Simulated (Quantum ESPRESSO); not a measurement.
## BN (P6_3/mmc): a volume series of phonon spectra

Wanted: mode Grüneisen parameters of BN and a free-energy fit over volumes.

Measurements to reproduce:
- volume expansion coefficient 39.6 1e-6/K near room temperature (given in “Anisotropic thermo-mechanical response of layered hexagonal boron nitride and black phosphorus: application as a simultaneous pressure and temperature sensor”, 2023, arxiv:2307.07533)

Calculated with Quantum ESPRESSO 7.5; DFT PBEsol, scalar-relativistic, plane waves, GBRV ultrasoft pseudopotentials.

The database entry behind the starting cell differs from later determinations by our own check (about 0.3 % short, minor phase), so it need not match the best structure at ambient conditions.

**1. The structure**

Symmetry: P6_3/mmc, No. 194, hexagonal system. Conventional cell: a = 2.498 Å, b = 2.498 Å, c = 6.636 Å, α = 90.00°, β = 90.00°, γ = 120.00°. Nearest to B lie 3 N at 1.44 Å. Nearest to N lie 3 B at 1.44 Å. Farther neighbours and most contacts between anions are not listed.

**2. A first coarse run**

A cheap single point shows whether the cell is a metal or an insulator and how far it is from rest; that sets the k-mesh and the occupations of what follows.

Input file probe.in:

```
&control
   calculation = 'scf'
   prefix = 'x'
   outdir = './tmp'
   pseudo_dir = './pseudo'
   tprnfor = .true.
   tstress = .true.
   verbosity = 'high'
/
&system
   ibrav = 0
   nat = 4
   ntyp = 2
   ecutwfc = 34.0
   ecutrho = 204.0
   occupations = 'smearing'
   smearing = 'gaussian'
   degauss = 0.01
/
&electrons
   conv_thr = 1.0d-07
   mixing_beta = 0.7
   electron_maxstep = 100
/
ATOMIC_SPECIES
 B      10.8100  B.upf
 N      14.0070  N.upf
CELL_PARAMETERS angstrom
     2.498240000    0.000000000    0.000000000
    -1.249120000    2.163539305    0.000000000
     0.000000000    0.000000000    6.635700000
ATOMIC_POSITIONS crystal
 B      0.333333333   0.666666667   0.250000000
 B      0.666666667   0.333333333   0.750000000
 N      0.333333333   0.666666667   0.750000000
 N      0.666666667   0.333333333   0.250000000
K_POINTS automatic
 9 9 4 0 0 0
```

Launch:

```bash
> OMP_NUM_THREADS=1 mpirun -n 8 pw.x -nk 8 -in probe.in > probe.out
```

What it wrote:

```text
Program PWSCF v.7.5

     This program is part of the open-source Quantum ESPRESSO suite
     for quantum simulation of materials; please cite
         "P. Giannozzi et al., J. Phys.:Condens. Matter 21 395502 (2009);
         "P. Giannozzi et al., J. Phys.:Condens. Matter 29 465901 (2017);
         "P. Giannozzi et al., J. Chem. Phys. 152 154105 (2020);
     in publications or presentations arising from this work. More details at

     Message from routine setup:
     using ibrav=0 with symmetry is DISCOURAGED, use correct ibrav instead

     G-vector sticks info
     --------------------
     sticks:   dense  smooth     PW     G-vecs:    dense   smooth      PW
     Sum         313     211     73                11937     6461    1239

     Using Slab Decomposition

     bravais-lattice index     =            0
     lattice parameter (alat)  =       4.7210  a.u.
     unit-cell volume          =     242.0373 (a.u.)^3
     number of atoms/cell      =            4
     number of atomic types    =            2
     number of electrons       =        16.00
     number of Kohn-Sham states=           12
     kinetic-energy cutoff     =      34.0000  Ry
     charge density cutoff     =     204.0000  Ry
     scf convergence threshold =      1.0E-07
     mixing beta               =       0.7000
     number of iterations used =            8  plain     mixing
     Exchange-correlation= SLA  PW   PSX  PSC
                           (   1   4  10   8   0   0   0)

     celldm(1)=   4.720989  celldm(2)=   0.000000  celldm(3)=   0.000000
     celldm(4)=   0.000000  celldm(5)=   0.000000  celldm(6)=   0.000000

     crystal axes: (cart. coord. in units of alat)
               a(1) = (   1.000000   0.000000   0.000000 )
               a(2) = (  -0.500000   0.866025   0.000000 )
               a(3) = (   0.000000   0.000000   2.656150 )

     reciprocal axes: (cart. coord. in units 2 pi/alat)
               b(1) = (  1.000000  0.577350 -0.000000 )
               b(2) = (  0.000000  1.154701  0.000000 )
               b(3) = (  0.000000 -0.000000  0.376485 )

     PseudoPot. # 1 for B  read from file:
     ./pseudo/B.upf
     Pseudo is Ultrasoft + core correction, Zval =  3.0
     Using radial grid of  781 points,  4 beta functions with:
                l(1) =   0
                l(2) =   0
                l(3) =   1
                l(4) =   1
     Q(r) pseudized with  8 coefficients,  rinner =    1.100   1.100   1.100

     PseudoPot. # 2 for N  read from file:
     ./pseudo/N.upf
     Pseudo is Ultrasoft + core correction, Zval =  5.0
     Using radial grid of  729 points,  4 beta functions with:
                l(1) =   0
                l(2) =   0
                l(3) =   1
                l(4) =   1
     Q(r) pseudized with  8 coefficients,  rinner =    0.900   0.900   0.900

     atomic species   valence    mass     pseudopotential
     B                 3.00    10.81000     B ( 1.00)
     N                 5.00    14.00700     N ( 1.00)

     24 Sym. Ops., with inversion, found (12 have fractional translation)

                                    s                        frac. trans.

      isym =  1     identity

 cryst.   s( 1) = (     1          0          0      )
                  (     0          1          0      )
                  (     0          0          1      )

 cart.    s( 1) = (  1.0000000  0.0000000  0.0000000 )
                  (  0.0000000  1.0000000  0.0000000 )
                  (  0.0000000  0.0000000  1.0000000 )

      isym =  2     180 deg rotation - cart. axis [0,0,1]

 cryst.   s( 2) = (    -1          0          0      )    f =(  0.0000000 )
                  (     0         -1          0      )       (  0.0000000 )
                  (     0          0          1      )       ( -0.5000000 )

 cart.    s( 2) = ( -1.0000000  0.0000000  0.0000000 )    f =(  0.0000000 )
                  (  0.0000000 -1.0000000  0.0000000 )       (  0.0000000 )
                  (  0.0000000  0.0000000  1.0000000 )       ( -1.3280750 )

      isym =  3     180 deg rotation - cart. axis [0,1,0]

 cryst.   s( 3) = (    -1          0          0      )    f =(  0.0000000 )
                  (     1          1          0      )       (  0.0000000 )
                  (     0          0         -1      )       (  0.5000000 )

 cart.    s( 3) = ( -1.0000000  0.0000000  0.0000000 )    f =(  0.0000000 )
                  (  0.0000000  1.0000000  0.0000000 )       (  0.0000000 )
                  (  0.0000000  0.0000000 -1.0000000 )       (  1.3280750 )

      isym =  4     180 deg rotation - cart. axis [1,0,0]

 cryst.   s( 4) = (     1          0          0      )
                  (    -1         -1          0      )
                  (     0          0         -1      )

 cart.    s( 4) = (  1.0000000  0.0000000  0.0000000 )
                  (  0.0000000 -1.0000000  0.0000000 )
                  (  0.0000000  0.0000000 -1.0000000 )

      isym =  5      60 deg rotation - cryst. axis [0,0,1]

 cryst.   s( 5) = (     1          1          0      )    f =(  0.0000000 )
                  (    -1          0          0      )       (  0.0000000 )
                  (     0          0          1      )       ( -0.5000000 )

 cart.    s( 5) = (  0.5000000 -0.8660254  0.0000000 )    f =(  0.0000000 )
                  (  0.8660254  0.5000000  0.0000000 )       (  0.0000000 )
                  (  0.0000000  0.0000000  1.0000000 )       ( -1.3280750 )

      isym =  6      60 deg rotation - cryst. axis [0,0,-1]

 cryst.   s( 6) = (     0         -1          0      )    f =(  0.0000000 )
                  (     1          1          0      )       ( -0.0000000 )
                  (     0          0          1      )       ( -0.5000000 )

 cart.    s( 6) = (  0.5000000  0.8660254  0.0000000 )    f =(  0.0000000 )
                  ( -0.8660254  0.5000000  0.0000000 )       ( -0.0000000 )
                  (  0.0000000  0.0000000  1.0000000 )       ( -1.3280750 )

      isym =  7     120 deg rotation - cryst. axis [0,0,1]

 cryst.   s( 7) = (     0          1          0      )
                  (    -1         -1          0      )
                  (     0          0          1      )

 cart.    s( 7) = ( -0.5000000 -0.8660254  0.0000000 )
                  (  0.8660254 -0.5000000  0.0000000 )
                  (  0.0000000  0.0000000  1.0000000 )

      isym =  8     120 deg rotation - cryst. axis [0,0,-1]

 cryst.   s( 8) = (    -1         -1          0      )
                  (     1          0          0      )
                  (     0          0          1      )

 cart.    s( 8) = ( -0.5000000  0.8660254  0.0000000 )
[...]
k = 0.1111 0.4491 0.0000 (   811 PWs)   bands (ev):

[...]
k = 0.1111 0.4491 0.0941 (   807 PWs)   bands (ev):

[...]
k = 0.1111 0.4491-0.1882 (   804 PWs)   bands (ev):

[...]
k = 0.1111 0.5774 0.0000 (   806 PWs)   bands (ev):

[...]
k = 0.1111 0.5774 0.0941 (   797 PWs)   bands (ev):

[...]
k = 0.1111 0.5774-0.1882 (   802 PWs)   bands (ev):

[...]
k = 0.2222 0.3849 0.0000 (   808 PWs)   bands (ev):

[...]
k = 0.2222 0.3849 0.0941 (   814 PWs)   bands (ev):

[...]
occupation numbers
[...]
k = 0.2222 0.3849-0.1882 (   812 PWs)   bands (ev):

[...]
occupation numbers
[...]
k = 0.2222 0.5132 0.0000 (   801 PWs)   bands (ev):

[...]
occupation numbers
[...]
k = 0.2222 0.5132 0.0941 (   804 PWs)   bands (ev):

[...]
occupation numbers
[...]
k = 0.2222 0.5132-0.1882 (   814 PWs)   bands (ev):

    -9.5509  -9.5509  -3.4823  -3.4823  -1.4055  -1.4055   4.1381   4.1381
     9.6961   9.6961  16.8927  16.8927

     occupation numbers
     1.0000   1.0000   1.0000   1.0000   1.0000   1.0000   1.0000   1.0000
     0.0000   0.0000   0.0000   0.0000

          k = 0.3333 0.5774 0.0000 (   798 PWs)   bands (ev):

    -9.2072  -9.2072  -3.3643  -3.1979  -2.4255  -2.4255   4.6156   4.6156
     9.5404   9.5404  15.2318  17.8661

     occupation numbers
     1.0000   1.0000   1.0000   1.0000   1.0000   1.0000   1.0000   1.0000
     0.0000   0.0000   0.0000   0.0000

          k = 0.3333 0.5774 0.0941 (   798 PWs)   bands (ev):

    -9.2070  -9.2070  -3.3406  -3.2228  -2.4291  -2.4291   4.6584   4.6584
     9.4266   9.4266  15.5563  18.1976

     occupation numbers
     1.0000   1.0000   1.0000   1.0000   1.0000   1.0000   1.0000   1.0000
     0.0000   0.0000   0.0000   0.0000

          k = 0.3333 0.5774-0.1882 (   816 PWs)   bands (ev):

    -9.2069  -9.2069  -3.2823  -3.2823  -2.4332  -2.4332   4.6989   4.6989
     9.3132   9.3132  16.4712  16.4712

     occupation numbers
     1.0000   1.0000   1.0000   1.0000   1.0000   1.0000   1.0000   1.0000
     0.0000   0.0000   0.0000   0.0000

     the Fermi energy is     6.8027 ev

!    total energy              =     -53.28421758 Ry
     estimated scf accuracy    <       0.00000004 Ry
     smearing contrib. (-TS)   =      -0.00000000 Ry
     internal energy E=F+TS    =     -53.28421758 Ry

     The total energy is F=E-TS. E is the sum of the following terms:
     one-electron contribution =     -16.08729941 Ry
     hartree contribution      =      16.32857339 Ry
     xc contribution           =     -16.78122532 Ry
     ewald contribution        =     -36.74426624 Ry

     convergence has been achieved in   7 iterations

     Forces acting on atoms (cartesian axes, Ry/au):

     atom    1 type  1   force =    -0.00000000   -0.00000000    0.00000000
     atom    2 type  1   force =     0.00000000    0.00000000    0.00000000
     atom    3 type  2   force =    -0.00000000   -0.00000000    0.00000000
     atom    4 type  2   force =     0.00000000    0.00000000   -0.00000000
     The non-local contrib.  to forces
     atom    1 type  1   force =     0.00000000    0.00000000    0.00000000
     atom    2 type  1   force =     0.00000000   -0.00000000    0.00000000
     atom    3 type  2   force =    -0.00000000    0.00000000    0.00000000
     atom    4 type  2   force =     0.00000000    0.00000000    0.00000000
     The ionic contribution  to forces
     atom    1 type  1   force =     0.00000002   -0.00000001   -0.00000000
     atom    2 type  1   force =    -0.00000002    0.00000001    0.00000000
     atom    3 type  2   force =     0.00000002   -0.00000001    0.00000000
     atom    4 type  2   force =    -0.00000002    0.00000001    0.00000000
     The local contribution  to forces
     atom    1 type  1   force =    -0.00000000    0.00000000    0.00000000
     atom    2 type  1   force =     0.00000001   -0.00000000    0.00000000
     atom    3 type  2   force =     0.00000002   -0.00000001   -0.00000001
     atom    4 type  2   force =    -0.00000006    0.00000003   -0.00000001
     The core correction contribution to forces
[...]
The Hubbard contrib.    to forces
     atom    1 type  1   force =     0.00000000    0.00000000    0.00000000
     atom    2 type  1   force =     0.00000000    0.00000000    0.00000000
     atom    3 type  2   force =     0.00000000    0.00000000    0.00000000
     atom    4 type  2   force =     0.00000000    0.00000000    0.00000000
     The SCF correction term to forces
     atom    1 type  1   force =    -0.00000000    0.00000000    0.00000000
     atom    2 type  1   force =    -0.00000000    0.00000000    0.00000000
     atom    3 type  2   force =    -0.00000000    0.00000000    0.00000000
     atom    4 type  2   force =     0.00000000   -0.00000000    0.00000000

     Total force =     0.000000     Total SCF correction =     0.000000

     Computing stress (Cartesian axis) and pressure

          total   stress  (Ry/bohr**3)                   (kbar)     P=        6.58
   0.00009927   0.00000000   0.00000000           14.60        0.00        0.00
   0.00000000   0.00009927  -0.00000000            0.00       14.60       -0.00
   0.00000000  -0.00000000  -0.00006429            0.00       -0.00       -9.46

     kinetic stress (kbar)  11696.88     -0.00      0.00
                                0.00  11696.88     -0.00
                                0.00     -0.00  12956.18

     local   stress (kbar) -20716.48     -0.00     -0.00
                               -0.00 -20716.48     -0.00
                               -0.00     -0.00  18881.87

     nonloc. stress (kbar)   2534.13      0.00      0.00
                                0.00   2534.13     -0.00
                                0.00     -0.00   2472.99

     hartree stress (kbar)   7418.13     -0.00      0.00
                               -0.00   7418.13      0.00
                                0.00      0.00  -4912.11

     exc-cor stress (kbar)  -1629.68      0.00      0.00
                                0.00  -1629.68     -0.00
                                0.00     -0.00  -1674.25

     corecor stress (kbar)  -1341.10     -0.00     -0.00
                               -0.00  -1341.10      0.00
                               -0.00      0.00  -1296.32

     ewald   stress (kbar)   2052.72      0.00      0.00
                                0.00   2052.72     -0.00
                                0.00     -0.00 -26437.82

     hubbard stress (kbar)      0.00      0.00      0.00
                                0.00      0.00      0.00
                                0.00      0.00      0.00

     DFT-D   stress (kbar)      0.00      0.00      0.00
[...]
XDM     stress (kbar)      0.00      0.00      0.00
[...]
dft-nl  stress (kbar)      0.00      0.00      0.00
                                0.00      0.00      0.00
                                0.00      0.00      0.00

     TS-vdW  stress (kbar)      0.00      0.00      0.00
                                0.00      0.00      0.00
                                0.00      0.00      0.00

     MDB     stress (kbar)      0.00      0.00      0.00
                                0.00      0.00      0.00
                                0.00      0.00      0.00

     3D-RISM stress (kbar)      0.00      0.00      0.00
                                0.00      0.00      0.00
                                0.00      0.00      0.00

     Writing all to output data dir ./tmp/x.save/ :
     XML data file, charge density, pseudopotentials, collected wavefunctions

   JOB DONE.
```

Run time: 1.5 s. Hardware: 8 MPI ranks of Arm Neoverse V2, shared host; 11 s of CPU time.

This step gave:

```yaml
volume_per_atom: 8.967 Å³
pressure: 0.6580 GPa
gap_on_the_k_mesh: 4.322 eV
```

The start is under 0.66 GPa at this level and looks like an insulator or semiconductor on this mesh.

[end of part 1 of 9]

[Logs are printed without paths, hosts, clocks, repeated set-up lines and the standing remarks that a program may print on its own settings, such as how far it seeks lower states.]

[Hosts, paths, dates, database ids (printed as entryN), source tags and the programs' standing remarks are cut or masked in the printed files.]

[A step with changed settings may run another functional than the one named; its input shows which.]

[Pressures of single members of a volume series are the stress at the run's cutoff; with an incomplete basis they can lie off −dE/dV of the same runs, and they are not shown converged.]
